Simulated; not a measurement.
## Ca3GeN (Pm-3m): heat capacity C_V against temperature, fitted and tested on a withheld row

System: Ca3GeN (Pm-3m), 3 Ca, 1 Ge and 1 N in the cell. Cell as run: a = 4.755, b = 4.755, c = 4.755 Å, angles 90.0, 90.0, 90.0°, 5 atoms. From the study “Ca3GeN (Pm-3m): phonons and vibrational spectra”.

Method: DFT PBEsol, scalar-relativistic, plane waves, PAW; PAW set soft_1. Settings shared by all rows: cutoff 420 eV, 8×8×8 k-mesh, 2×2×2 q-mesh, Methfessel-Paxton occupations, smearing width 0.2 eV, PAW set soft 1. The phonon runs are without spin polarisation, although the cell has an odd electron count. These are harmonic frequencies at zero temperature: anharmonic shifts, linewidths and thermal expansion are left out.

Harmonic thermodynamic functions per atom, from the density of states. Interpolated from a 2×2×2 q mesh.

Computed values, one withheld:

```
temperature (K)  heat capacity C_V (J/mol-atom/K)
              0                              0.00
             50                              6.87
            100                             14.34
            200                             20.68
            300                             22.80
            400                             23.68
            500                             24.11
            600                                 ?
            700                             24.51
            800                             24.61
            900                             24.68
           1000                             24.73
```

Fit the rows given and predict the heat capacity C_V at temperature = 600 K.

**Law.** At high temperature the harmonic heat capacity approaches 3R as C_V = 3R (1 − Θ²/20T² + b/T⁴), a parabola in 1/T², with Θ the second-moment Debye temperature. Only rows above 0.85 × 3R are used. In symbols, C_V = c0 + c1 w + c2 w², w = 10⁴/T², with heat capacity C_V in J/mol-atom/K.

**Fit.** Least squares on 7 rows gives c0 = 24.9414, c1 = -21.4904 and c2 = 20.0125.

```
temperature (K)         w  computed     fit  computed − fit
            300   0.11111     22.80  22.801          -0.001
            400    0.0625     23.68  23.676           0.004
            500      0.04     24.11  24.114          -0.004
            700  0.020408     24.51  24.511          -0.001
            800  0.015625     24.61  24.610           0.000
            900  0.012346     24.68  24.679           0.001
           1000      0.01     24.73  24.728           0.002
```

The intercept, 24.94, stands against 3R = 24.94 J/(mol K). From the linear term, Θ = √(−20 × 10⁴ c1 / c0) = 415 K.

**Prediction.** At temperature = 600 K, w = 0.027778, so the law predicts 24.360 J/mol-atom/K. The computed value is 24.36 J/mol-atom/K, within one unit of its last digit of the prediction. The row lies between fitted rows, so this is an interpolation. The miss is of the size of the rounding of the printed values.

The run (DFPT phonons, PBEsol, Ca3GeN, 5 atoms, k-mesh 8×8×8, cutoff 420 eV, q-mesh 2×2×2) took 3.5 min on 4 threads of AMD EPYC 7R43 (Zen 3), shared host.

[Logs are printed without paths, hosts, clocks, repeated set-up lines and the standing remarks that a program may print on its own settings, such as how far it seeks lower states.]

[Hosts, paths, dates, database ids (printed as entryN), source tags and the programs' standing remarks are cut or masked in the printed files.]
